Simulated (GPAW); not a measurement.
# A resonance of the Ni K edge of Ni (Nickel, Fm-3m) against bond length

The cell was scaled uniformly, with the atoms at fixed fractional places, and the Ni K spectrum of atom 1 (12 Ni at 2.49 Å (cuboctahedral, site symmetry m-3m) at V × 1) was computed each time (GPAW, RPBE, excited-electron core hole (neutral cell), 13-atom cell with 5.6 Å between holes, 7×7×7 k points, dipole transitions, Gaussian full width 1.44 eV up to 4 eV, rising linearly to 3.5 eV at 25 eV). One of the maxima over 12 eV that can be followed through the series is drawn at random; its energy counts from each run's own zero, the lowest empty level, and is refined by a parabola through three grid points.

| volume | nearest distance R (Å) | maximum (eV) |
| --- | --- | --- |
| V × 0.94 | 2.441 | 15.67 |
| V × 0.97 | 2.467 | ? |
| V × 1 | 2.492 | 15.09 |
| V × 1.03 | 2.516 | 14.82 |
| V × 1.06 | 2.541 | 14.56 |

Question: A scattering resonance should follow E = a + b/R². Fit this to the given rows and predict the maximum at V × 0.97.

With x = 1/R²: 0.16783, 0.16103, 0.15797 and 0.15488 Å⁻², mean 0.16043; the mean of E is 15.035 eV. Σ(x − x̄)(E − Ē) = 0.007897 and Σ(x − x̄)² = 9.197e-05, so b = 85.9 eV Å² and a = 15.035 − 85.9 × 0.16043 = 1.26 eV. The line passes the given rows within 0.00 eV. At R = 2.467 Å, x = 0.16431 and E = 15.37 eV. The run gives 15.37 eV: the interpolation misses by -0.00 eV, against a total move of 1.11 eV over the series. The offset a shouldn't be read as the rule's energy origin: the zero itself moves with volume. Over so small a range of R any smooth trend fits this form. The hole lies in one spin channel, while the script sums the empty states of both and takes the lower zero; where the two channels are split, this blurs and shifts the curve. Quadrupole 1s→3d transitions, which feed the pre-edge, are not in the dipole spectrum.

Measured cost of this study's runs, whether or not they are used above (GPAW, RPBE, spin-polarised, Ni, cutoff 430 eV), all on 4 MPI ranks of AMD EPYC 9R45 (Zen 5), shared host:

| run | atoms | k-mesh | spectrum's k-mesh | empty bands | core hole | wall time |
| --- | --- | --- | --- | --- | --- | --- |
| SCF | 1 | 12×12×12 | – | – | – | 4 s |
| core-level spectrum | 13 | 5×5×5 | 7×7×7 | 153 | XCH | 6 min |
| core-level spectrum | 13 | 5×5×5 | 7×7×7 | 148 | XCH | 5.8 min |
| core-level spectrum | 13 | 5×5×5 | 7×7×7 | 150 | XCH | 6.5 min |
| core-level spectrum | 13 | 5×5×5 | 7×7×7 | 155 | XCH | 6.8 min |
| core-level spectrum | 13 | 5×5×5 | 7×7×7 | 158 | XCH | 6.5 min |

[Hosts, paths, dates, database ids (printed as entryN), source tags and the programs' standing remarks are cut or masked in the printed files.]

[Lists of maxima count a maximum above −3 eV only where it reaches 4 % of the highest in the window and stands out from its surroundings by 2 % of it (1.5 % where it reaches 55 %); shoulders and weaker maxima are passed over, and of the rest the first, up to two pre-edge ones and the few strongest are named.]
